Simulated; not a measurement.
# Pb_B (0) in a 54-atom cell of BP (F-43m)

Wanted: the geometry of Pb_B at charge 0 in BP (F-43m), and the states that it brings. We take a cell of 54 host atoms with 1 B taken out and 1 Pb put in.

Method: plane-wave PAW DFT, r2SCAN; relaxation and single points of a defect supercell.

### Step 1. Set-up

The cell holds 54 atoms: 26 B, 27 P and 1 Pb. Cell: a = 9.623 Å, b = 9.623 Å, c = 9.623 Å, α = 60.0°, β = 60.0°, γ = 60.0°. It derives from BP (space group F-43m). Nearest the centre at fractional (0.667, 0.333, 0.667): Pb47 at 0.00 Å, P22 at 1.96 Å, P40 at 1.96 Å, P24 at 1.96 Å, P28 at 1.96 Å, B41 at 3.21 Å, B35 at 3.21 Å, B29 at 3.21 Å.

Structure file:

```xyz
54
Lattice="0.0000 6.8046 6.8046 6.8046 0.0000 6.8046 6.8046 6.8046 0.0000" Properties=species:S:1:pos:R:3 pbc="T T T"
B     0.0000    0.0000    0.0000
P     3.4023    3.4023    3.4023
B     2.2682    2.2682    0.0000
P     5.6705    5.6705    3.4023
B     4.5364    4.5364    0.0000
P     7.9386    7.9386    3.4023
B     2.2682    0.0000    2.2682
P     5.6705    3.4023    5.6705
B     4.5364    2.2682    2.2682
P     7.9386    5.6705    5.6705
B     6.8046    4.5364    2.2682
P    10.2068    7.9386    5.6705
B     4.5364    0.0000    4.5364
P     7.9386    3.4023    7.9386
B     6.8046    2.2682    4.5364
P    10.2068    5.6705    7.9386
B     9.0727    4.5364    4.5364
P    12.4750    7.9386    7.9386
B     0.0000    2.2682    2.2682
P     3.4023    5.6705    5.6705
B     2.2682    4.5364    2.2682
P     5.6705    7.9386    5.6705
B     4.5364    6.8046    2.2682
P     7.9386   10.2068    5.6705
B     2.2682    2.2682    4.5364
P     5.6705    5.6705    7.9386
B     4.5364    4.5364    4.5364
P     7.9386    7.9386    7.9386
B     6.8046    6.8046    4.5364
P    10.2068   10.2068    7.9386
B     4.5364    2.2682    6.8046
P     7.9386    5.6705   10.2068
B     6.8046    4.5364    6.8046
P    10.2068    7.9386   10.2068
B     9.0727    6.8046    6.8046
P    12.4750   10.2068   10.2068
B     0.0000    4.5364    4.5364
P     3.4023    7.9386    7.9386
B     2.2682    6.8046    4.5364
P     5.6705   10.2068    7.9386
B     4.5364    9.0727    4.5364
P     7.9386   12.4750    7.9386
B     2.2682    4.5364    6.8046
P     5.6705    7.9386   10.2068
B     4.5364    6.8046    6.8046
P     7.9386   10.2068   10.2068
Pb    6.8046    9.0727    6.8046
P    10.2068   12.4750   10.2068
B     4.5364    4.5364    9.0727
P     7.9386    7.9386   12.4750
B     6.8046    6.8046    9.0727
P    10.2068   10.2068   12.4750
B     9.0727    9.0727    9.0727
P    12.4750   12.4750   12.4750
```

Known beforehand: the electronic dielectric constant, 9.31, and the static one, 9.42, computed on the host (DFPT, PBEsol, on the r2SCAN cell), and a cell off the functional's own equilibrium shifts the ionic part.

The cell's shortest repeat is 9.6 Å.

The total moment is held at 1 μB.

### Step 2. Relaxing the atoms, r2SCAN

Random displacements of about 0.05 Å break the site symmetry at the start, so that the relaxation can reach a distorted minimum if there is one. Forces are taken on a 2×2×2 shifted mesh. The electron count is odd, so at least one spin is unpaired; this run locks the moment at 1 μB.

Contents of q0_M1.relax/input.yaml:

```yaml
crystal:
  lattice:
    - [0.0, 2.26818541, 2.26818541]
    - [2.26818541, 0.0, 2.26818541]
    - [2.26818541, 2.26818541, 0.0]
  atoms:
    - { symbol: B, position: [0.0, 0.0, 0.0] }
    - { symbol: P, position: [0.75, 0.75, 0.75] }
  supercell: [3, 3, 3]
  defects: [{ substitution: { at: 46, symbol: Pb } }]
basis:
  ecutwfc: 500
  xc_grid: 2
hamiltonian:
  xc: r2scan
  pseudopotentials: { kind: paw, paw: { folder: soft_1 } }
kpoints:
  mp_grid: { grid: [2, 2, 2], shift: [0.5, 0.5, 0.5] }
magnetization:
  spin_polarized: true
  initial_magnetization: 1
  spin_locking: { lock_magnetization: hard }
scf:
  occupations: { method: fixed }
  max_iter: 60
output:
  forces: true
  charged_corrections: { epsilon: 9.31, static_epsilon: 9.42 }
relax:
  f_tol: 0.02
  max_steps: 80
  random_displacement: { amplitude: 0.05, seed: 1645 }
checkpoint:
  write: "../q0_M1.relax.run"
  compress: false
  write_wavefunctions: true
  write_every: 100000
```

Launch:

```console
dft run input.yaml --threads 4 --pin off --max-ram 7536MiB --backend cpu --events-out ev --progress --plain --runs-dir out
```

Numbers of over 12 decimals in the logs are rounded to 6 here.

What it wrote:

```text
[... repeated set-up lines and file paths are left out, and long positions are rounded to six places ...]
Warning: This run holds its total moment fixed (magnetization.spin_locking.lock_magnetization: hard) and mixes its density by anderson or broyden (scf.mixing.algorithm, typed or taken by auto). [...]
Engine: dft, x86_64-unknown-linux-gnu
Pseudopotentials: kind: paw
Pseudopotential: B, paw, valence charge 3, recommended cutoff 500 eV (meta_gga), soft_1/B.paw
Pseudopotential: P, paw, valence charge 5, recommended cutoff 500 eV (meta_gga), soft_1/P.paw
Pseudopotential: Pb, paw, valence charge 14, recommended cutoff 500 eV (meta_gga), soft_1/Pb.paw
Functional definition: r2SCAN
  parameter k0 = 0.174
  parameter k1 = 0.065
  parameter a1 = 4.9479
  exchange = r2scan_x(k0 = k0, k1 = k1, a1 = a1)
  correlation = r2scan_c
Crystal: 54 atoms, lattice volume = 630.129 Å³
Basis set: ecut = 500 eV, 16049 PW (Γ), exchange–correlation on 144×144×144 points (8 copies of the dense FFT grid, shifted against one another)
Bands: 168, of which v1, the nominal top of the filled ones, is band 114 counted from 1 (113 counted from 0)
Symmetry: 1 space group operations
k-points: 4 of 8 (time reversal used)
Non-local potential: B, projectors of the file, l = 0: 2, l = 1: 2, l = 2: 1
Non-local potential: P, projectors of the file, l = 0: 2, l = 1: 2, l = 2: 1
Non-local potential: Pb, projectors of the file, l = 0: 2, l = 1: 2, l = 2: 2, l = 3: 1
PAW form: soft (Blöchl's): semilocal exchange-correlation on the pseudo side does not see the compensation charge
PAW frozen core: B, regenerated for the run's functional (the file was generated under x = pbe(κ = 0.804, μ = 0.219515), c = pbe(β = 0.066725))
PAW frozen core: P, regenerated for the run's functional (the file was generated under x = pbe(κ = 0.804, μ = 0.219515), c = pbe(β = 0.066725))
PAW frozen core: Pb, regenerated for the run's functional (the file was generated under x = pbe(κ = 0.804, μ = 0.219515), c = pbe(β = 0.066725))
PAW one-centre angular grid: B, 302 points (default); XC on 223 of its mesh's 2233 points in the sphere
PAW one-centre angular grid: P, 302 points (default); XC on 160 Gauss nodes
PAW one-centre angular grid: Pb, 590 points (default); XC on 160 Gauss nodes
Initial density: superposition of atomic densities (chi_scale 0.1, normalization cell)
Starting moments: Σ|m| = 1 μB on 54 of 54 sites
Initial wavefunctions: pseudopotential atomic-orbital guess
Functional: x = r2scan, c = r2scan; τ floored in thin density (d = 2e-4 eV/Å³)
SCF iter   1: F=—  HF=-36505.746449 eV  |F-HF|=—  |Δ(HF+E_count)|=         —  Δρ=4.27e-2 (↑4.22e-2 ↓4.27e-2)  dr2=4.98e1  dr2_τ=1.43e0  dr2_m=1.79e-3  M=1.000 μB ∫|m|=1.000 μB  β_m=1.20  ethr=3.10e-3  ⟨swp⟩=10.5  Hψ=6869  notcnv=0  defer=388
preconditioner: auto → Resta (q_TF=auto, 2.301 Å⁻¹)  ε∞=4.2  [insulator: Δε(μ)=0.079 eV  Ē_g=12.437 eV  n_scr=136 (ndim 8)  ℏωp=22.3 eV  f_vac=0.000  ε∞_Penn≈4.2]
spin=Collinear: Resta preconditioning applied to the charge; magnetization (m = ρ↑ − ρ↓) channel mixes plain (no charge-response kernel on spin).
SCF iter   2: F=—  HF=-36499.236586 eV  |F-HF|=—  |Δ(HF+E_count)|=    6.51e0  Δρ=2.94e-2 (↑2.93e-2 ↓2.94e-2)  dr2=2.22e1  dr2_τ=4.96e-2  dr2_m=5.42e-5  M=1.000 μB ∫|m|=1.006 μB  β_m=1.20  ethr=3.10e-3  ⟨swp⟩=4.1  Hψ=3087  notcnv=0  defer=385  κ⁻¹=1.0e0(r=1)
SCF iter   3: F=—  HF=-36496.058607 eV  |F-HF|=—  |Δ(HF+E_count)|=    3.18e0  Δρ=1.05e-2 (↑1.05e-2 ↓1.05e-2)  dr2=2.50e0  dr2_τ=9.85e-3  dr2_m=5.90e-5  M=1.000 μB ∫|m|=1.023 μB  β_m=1.20  ethr=3.10e-3  ⟨swp⟩=5.1  Hψ=2204  notcnv=0  defer=402  κ⁻¹=6.1e-2(r=2)
SCF iter   4: F=—  HF=-36495.896400 eV  |F-HF|=—  |Δ(HF+E_count)|=   1.62e-1  Δρ=5.26e-3 (↑5.26e-3 ↓5.22e-3)  dr2=7.26e-1  dr2_τ=2.83e-3  dr2_m=1.64e-4  M=1.000 μB ∫|m|=1.023 μB  β_m=1.20  ethr=1.10e-3  ⟨swp⟩=3.4  Hψ=1806  notcnv=0  defer=413  κ⁻¹=9.1e-3(r=3)
SCF iter   5: F=—  HF=-36495.945311 eV  |F-HF|=—  |Δ(HF+E_count)|=   4.89e-2  Δρ=2.63e-3 (↑2.34e-3 ↓2.63e-3)  dr2=1.49e-1  dr2_τ=3.45e-3  dr2_m=2.58e-4  M=1.000 μB ∫|m|=1.035 μB  β_m=1.20  ethr=3.20e-4  ⟨swp⟩=3.0  Hψ=2322  notcnv=0  defer=415  κ⁻¹=7.5e-4(r=4)
SCF iter   6: F=—  HF=-36495.909858 eV  |F-HF|=—  |Δ(HF+E_count)|=   3.55e-2  Δρ=9.73e-4 (↑9.02e-4 ↓9.73e-4)  dr2=1.45e-2  dr2_τ=2.76e-4  dr2_m=7.33e-5  M=1.000 μB ∫|m|=1.017 μB  β_m=1.20  ethr=6.55e-5  ⟨swp⟩=4.6  Hψ=2611  notcnv=0  defer=420  κ⁻¹=9.3e-5(r=5)
SCF iter   7: F=—  HF=-36495.916571 eV  |F-HF|=—  |Δ(HF+E_count)|=   6.71e-3  Δρ=4.99e-4 (↑3.85e-4 ↓4.99e-4)  dr2=5.52e-3  dr2_τ=1.64e-4  dr2_m=3.66e-5  M=1.000 μB ∫|m|=1.021 μB  β_m=1.20  ethr=6.41e-6  ⟨swp⟩=5.0  Hψ=2570  notcnv=0  defer=420  κ⁻¹=2.3e-5(r=6)
SCF iter   8: F=—  HF=-36495.915422 eV  |F-HF|=—  |Δ(HF+E_count)|=   1.15e-3  Δρ=1.65e-4 (↑1.65e-4 ↓1.54e-4)  dr2=3.86e-4  dr2_τ=4.78e-6  dr2_m=1.24e-5  M=1.000 μB ∫|m|=1.018 μB  β_m=1.20  ethr=2.43e-6  ⟨swp⟩=3.2  Hψ=2577  notcnv=0  defer=420  κ⁻¹=1.3e-5(r=7)
SCF iter   9: F=—  HF=-36495.915721 eV  |F-HF|=—  |Δ(HF+E_count)|=   3.00e-4  Δρ=8.12e-5 (↑5.72e-5 ↓8.12e-5)  dr2=1.51e-4  dr2_τ=1.95e-6  dr2_m=2.08e-6  M=1.000 μB ∫|m|=1.016 μB  β_m=1.20  ethr=1.70e-7  ⟨swp⟩=4.2  Hψ=2716  notcnv=0  defer=420  κ⁻¹=2.5e-6(r=8)
SCF iter  10: F=—  HF=-36495.915692 eV  |F-HF|=—  |Δ(HF+E_count)|=   2.92e-5  Δρ=2.41e-5 (↑2.41e-5 ↓1.84e-5)  dr2=1.02e-5  dr2_τ=3.19e-7  dr2_m=3.39e-7  M=1.000 μB ∫|m|=1.015 μB  β_m=1.20  ethr=4.41e-9  ⟨swp⟩=6.6  Hψ=6741  notcnv=0  κ⁻¹=6.2e-7(r=8)
SCF iter  11: F=—  HF=-36495.915689 eV  |F-HF|=—  |Δ(HF+E_count)|=   3.03e-6  Δρ=1.17e-5 (↑1.17e-5 ↓9.98e-6)  dr2=2.33e-6  dr2_τ=9.34e-8  dr2_m=7.07e-8  M=1.000 μB ∫|m|=1.015 μB  β_m=1.20  ethr=4.41e-9  ⟨swp⟩=5.8  Hψ=4328  notcnv=0  κ⁻¹=6.9e-7(r=8)
SCF iter  12: F=-36495.915688 eV  HF=-36495.915688 eV  |F-HF|=1.44e-7  |Δ(HF+E_count)|=   1.00e-6  Δρ=4.77e-6 (↑4.35e-6 ↓4.77e-6)  dr2=3.94e-7  dr2_τ=1.17e-8  dr2_m=3.50e-9  M=1.000 μB ∫|m|=1.016 μB  ethr=1.03e-9  ⟨swp⟩=5.2  Hψ=4219  notcnv=0
SCF 1 converged in 12 iterations: F = -36495.915688 eV  dr2 = 3.94e-7
  greatest PAW one-centre occupation: 0.974 electrons in one spin orbital (limit 2), on the Pb atom at site 46 (counted from 0), in its partial waves of l = 2
relax step   1: F+E_penalty+E_count = -36495.91568806 eV  Δ(F+E_penalty+E_count) = +0.000e0 eV  max|allowed force component| = 1.395e1 eV/Å  Δτ_max = 0.0000 Å  (12 SCF iters, dr2 threshold 1.00e-5 eV, accepted)
[... the SCF cycles and remarks between the steps are left out from here to the last step ...]
relax step   2: F+E_penalty+E_count = -36505.36068447 eV  Δ(F+E_penalty+E_count) = -9.445e0 eV  max|allowed force component| = 5.015e0 eV/Å  Δτ_max = 0.1950 Å  (7 SCF iters, dr2 threshold 1.00e-4 eV, accepted)
relax step   3: F+E_penalty+E_count = -36509.22056566 eV  Δ(F+E_penalty+E_count) = -3.860e0 eV  max|allowed force component| = 7.233e-1 eV/Å  Δτ_max = 0.2000 Å  (8 SCF iters, dr2 threshold 1.00e-4 eV, accepted)
relax step   4: F+E_penalty+E_count = -36509.35322180 eV  Δ(F+E_penalty+E_count) = -1.327e-1 eV  max|allowed force component| = 2.143e-1 eV/Å  Δτ_max = 0.0470 Å  (8 SCF iters, dr2 threshold 3.27e-5 eV, accepted)
relax step   5: F+E_penalty+E_count = -36509.35877663 eV  Δ(F+E_penalty+E_count) = -5.555e-3 eV  max|allowed force component| = 1.166e-1 eV/Å  Δτ_max = 0.0126 Å  (6 SCF iters, dr2 threshold 2.87e-6 eV, accepted)
relax step   6: F+E_penalty+E_count = -36509.36040616 eV  Δ(F+E_penalty+E_count) = -1.630e-3 eV  max|allowed force component| = 5.044e-3 eV/Å  Δτ_max = 0.0038 Å  (5 SCF iters, dr2 threshold 1.19e-6 eV, accepted)
iter 1 solved again at ethr=1.93e-10 eV; its pass at ethr=3.10e-3 eV (dr2=4.38e-7 eV) is discarded
SCF iter   1: F=—  HF=-36509.360406 eV  |F-HF|=—  |Δ(HF+E_count)|=         —  Δρ=3.88e-6 (↑3.88e-6 ↓3.77e-6)  dr2=4.38e-7  dr2_τ=2.97e-9  dr2_m=2.63e-9  M=1.000 μB ∫|m|=1.061 μB  β_m=1.20  ethr=1.93e-10  ⟨swp⟩=1.0  Hψ=3160  notcnv=0  defer=417
SCF iter   2: F=—  HF=-36509.360406 eV  |F-HF|=—  |Δ(HF+E_count)|=   5.09e-9  Δρ=2.76e-6 (↑2.76e-6 ↓2.74e-6)  dr2=2.17e-7  dr2_τ=6.37e-10  dr2_m=1.75e-10  M=1.000 μB ∫|m|=1.061 μB  β_m=1.20  ethr=1.93e-10  ⟨swp⟩=1.6  Hψ=977  notcnv=0  defer=417  κ⁻¹=1.0e0(r=1)
SCF iter   3: F=—  HF=-36509.360406 eV  |F-HF|=—  |Δ(HF+E_count)|=   2.59e-8  Δρ=1.01e-6 (↑1.01e-6 ↓1.00e-6)  dr2=2.46e-8  dr2_τ=1.73e-10  dr2_m=2.97e-10  M=1.000 μB ∫|m|=1.061 μB  β_m=1.20  ethr=4.41e-11  ⟨swp⟩=2.8  Hψ=4403  notcnv=0  κ⁻¹=3.5e-2(r=2)
SCF iter   4: F=-36509.360406 eV  HF=-36509.360406 eV  |F-HF|=6.33e-10  |Δ(HF+E_count)|=   9.50e-9  Δρ=5.47e-7 (↑5.47e-7 ↓5.20e-7)  dr2=8.11e-9  dr2_τ=4.06e-11  dr2_m=6.05e-11  M=1.000 μB ∫|m|=1.061 μB  ethr=1.09e-11  ⟨swp⟩=3.5  Hψ=2768  notcnv=0
SCF 7 converged in 4 iterations: F = -36509.360406 eV  dr2 = 8.11e-9
relax step   7: F+E_penalty+E_count = -36509.36040629 eV  Δ(F+E_penalty+E_count) = -1.257e-7 eV  max|allowed force component| = 5.146e-3 eV/Å  Δτ_max = 0.0000 Å  (4 SCF iters, accepted)
NSCF: frozen V_eff on 4 k-points
the band table was solved once a step of the walk had ended and its energy, with any forces and stress, was formed, with the checks that follow a solve (8236 applications of the Hamiltonian). They found nothing against the state; [...]
iter 1 solved again at ethr=3.58e-12 eV; its pass at ethr=3.10e-3 eV (dr2=8.13e-9 eV) is discarded
SCF iter   1: F=—  HF=-36509.360406 eV  |F-HF|=—  |Δ(HF+E_count)|=         —  Δρ=5.48e-7 (↑5.48e-7 ↓5.21e-7)  dr2=8.15e-9  dr2_τ=4.07e-11  dr2_m=6.10e-11  M=1.000 μB ∫|m|=1.061 μB  β_m=1.20  ethr=3.58e-12  ⟨swp⟩=1.0  Hψ=3760  notcnv=0
SCF iter   2: F=-36509.360406 eV  HF=-36509.360406 eV  |F-HF|=8.44e-10  |Δ(HF+E_count)|=  6.48e-10  Δρ=4.01e-7 (↑4.01e-7 ↓4.01e-7)  dr2=4.64e-9  dr2_τ=1.75e-11  dr2_m=3.76e-12  M=1.000 μB ∫|m|=1.061 μB  ethr=3.58e-12  ⟨swp⟩=3.0  Hψ=2360  notcnv=0
SCF 8 converged in 2 iterations: F = -36509.360406 eV  dr2 = 4.64e-9
NSCF: frozen V_eff on 4 k-points
the band table was solved once a step of the walk had ended and its energy, with any forces and stress, was formed, with the checks that follow a solve (5011 applications of the Hamiltonian). They found nothing against the state; [...]
SCF converged after 2 iterations
Stability not checked: this state was not tested for a lower state beside it, because the mixer in use, unlike msr1, does not test its closes by its own steps (another_mixer; see scf.mixing.algorithm and scf.lower_state_search)
Magnetization: 1.0000 μB (114.0000 up, 113.0000 down)
Absolute magnetization: 1.0512 μB (∫|ρ↑−ρ↓|, with the PAW one-centre terms)
Spin contamination: 0.0020 ħ² per cell (⟨S²⟩ above its minimum at these occupations)
Per-site moments (μB) at R_I (Å): [(0.00499782, 0.808507), (0.00448417, 0.789364), (0.00534271, 0.808777), [... 51 left out ...]
Free energy (F): -36509.360406 eV
Harris-Foulkes:  -36509.360406 eV  (|F-HF|=8.44e-10)
Internal energy: -36509.360406 eV  (E = F + TS)
E sigma→0 (E₀):  -36509.360406 eV
Fermi energy:    11.152036 (↑ 11.152036, ↓ 9.779181) eV
--- Per-component energies (eV) ---
  E_band       = 544.191258
  E_kinetic    = 3545.760404
  E_local      = -2850.445144  (includes V_loc(G=0)·N_el)
  E_nonlocal   = 1353.895682
  E_hartree    = 992.547107
  E_xc         = -2914.001244
  E_vxc        = -3069.797213  (∫ρ·V_xc dr)
  E_paw        = -27781.204331  (= ΣΔE_a)
  E_vpaw       = -563.486765  (= ΣTr[D̂ρ^β])
  E_aug_tail   = -0.000003  (compensation charges beyond the density's cutoff)
  E_vtau       = 143.169722  (kinetic-family band-sum trace: ∫τ·v_τ [+ j·A + Jᵃ·Aᵃ] dr)
  E_ewald      = -8853.945940
  E_core_change = -1.966937  (= ΣΔE_core)
  E_smearing   = -0.000000  (= −TS)
  E_closure    = 0.000000  (closes the sum)
  Σ components = -36509.360406   (vs F -36509.360406, Δ=0.00e0)
--- Forces (eV/Å), atoms counted from 1 ---
  atom   1  B     -0.00207966     0.00451763     0.00004918
  atom   2  P     -0.00014675    -0.00213464    -0.00100296
  [... 19 atoms left out ...]
  atom  22  P     -0.00053918    -0.00121560    -0.00056768
  [... 1 atom left out ...]
  atom  24  P     -0.00050460    -0.00313522     0.00027327
  atom  25  B     -0.00146444     0.00518286    -0.00048122
  [... 2 atoms left out ...]
  atom  28  P     -0.00429576     0.00371736    -0.00324111
  atom  29  B     -0.00218943     0.00219253     0.00077113
  [... 5 atoms left out ...]
  atom  35  B      0.00222678    -0.00048487     0.00283063
  [... 4 atoms left out ...]
  atom  40  P      0.00013738    -0.00204203    -0.00301692
  atom  41  B      0.00105228    -0.00066438     0.00126595
  [... 3 atoms left out ...]
  atom  45  B      0.00101301     0.00200721     0.00016722
  [... 1 atom left out ...]
  atom  47  Pb     0.00187235    -0.00052896     0.00082819
  [... 7 atoms left out ...]
  max |Σ_I F_I| component: 2.79e-3 eV/Å
--- Band table (eV; the first three rows and the last of 8) ---
  k-point 0 ↑: bands = ["-8.1300", "-8.1291", "-8.1289", "-7.7770", [... 160 left out ...] "16.1980", "16.2235", "16.2236", "17.1398"]
  k-point 1 ↑: bands = ["-8.1313", "-8.1286", "-8.1285", "-7.7772", [... 160 left out ...] "16.1395", "16.2375", "16.2561", "16.2990"]
  [... further k-points left out ...]
--- Relaxed structure (7 steps of the walk, 7 accepted, 0 SCFs on fresh bases) ---
  F+E_penalty+E_count = -36509.36040629 eV   max|allowed force component| = 5.146e-3 eV/Å
  atoms:
    - { symbol: B, position: [0.000368, -0.000481, -6.949314397077913e-5] }
    - { symbol: P, position: [0.249030, 0.250929, 0.248549] }
    [... 19 atoms left out ...]
    - { symbol: P, position: [0.566547, 0.233066, 0.566112] }
    [... 1 atom left out ...]
    - { symbol: P, position: [0.566768, 0.233281, 0.965948] }
    - { symbol: B, position: [0.327075, 0.333765, 0.005024] }
    [... 2 atoms left out ...]
    - { symbol: P, position: [0.566741, 0.632974, 0.566285] }
    - { symbol: B, position: [0.327026, 0.333718, 0.666744] }
    [... 5 atoms left out ...]
    - { symbol: B, position: [0.327080, 0.671994, 0.666781] }
    [... 4 atoms left out ...]
    - { symbol: P, position: [0.966444, 0.233275, 0.566285] }
    - { symbol: B, position: [0.667189, -0.006449, 0.666742] }
    [... 3 atoms left out ...]
    - { symbol: B, position: [0.667186, 0.333694, 0.326594] }
    [... 1 atom left out ...]
    - { symbol: Pb, position: [0.666605, 0.333116, 0.666102] }
    [... 7 atoms left out ...]
```

The job ended after 3.2 min (4 threads of Intel Xeon Platinum 8559C (Emerald Rapids), shared host; peak memory 3.7 GiB).

Step by step:

```csv
step,energy less that of the first step (eV),largest force component (eV/Å)
1,0.0000,13.9470
2,-9.4450,5.0147
3,-13.3049,0.7233
4,-13.4375,0.2143
5,-13.4431,0.1166
6,-13.4447,0.0050
7,-13.4447,0.0051
```

The atoms that moved most (Å, from the sites as typed, ahead of the random displacement, the mean shift of all atoms taken out):

```
atom      dx      dy      dz  length
 P22  -0.228  -0.228  -0.229   0.396
 P28   0.226  -0.226   0.226   0.391
 P40  -0.226   0.226   0.226   0.391
 P24   0.226   0.226  -0.226   0.391
  B9  -0.039  -0.005   0.041   0.057
 B43   0.040   0.040   0.008   0.057
 B53   0.040   0.008   0.040   0.057
 B11   0.008   0.040   0.040   0.057
```

The largest force component ends at 0.0051 eV/Å, within the tolerance of 0.02 eV/Å. The energy fell by 13.44 eV, counted from the randomly displaced start.

Neighbours of Pb47 at the end:

```csv
atom,distance (Å)
P40,2.356
P24,2.356
P28,2.356
P22,2.358
B45,3.262
B41,3.262
B29,3.262
B51,3.264
B5,3.264
B9,3.264
B35,3.264
B37,3.264
B25,3.264
B11,3.266
B53,3.266
B43,3.266
```

[end of part 1 of 2]

[Logs are printed without paths, hosts, clocks, repeated set-up lines and the standing remarks that a program may print on its own settings, such as how far it seeks lower states.]

[Hosts, paths, dates, database ids (printed as entryN), source tags and the programs' standing remarks are cut or masked in the printed files.]

[A defect's name tells the site on which it was built; relaxed atoms can leave that site.]

[For some hosts the program warned that the k-mesh of the response run may be too coarse for force constants and the static dielectric constant; such warnings are not shown here.]
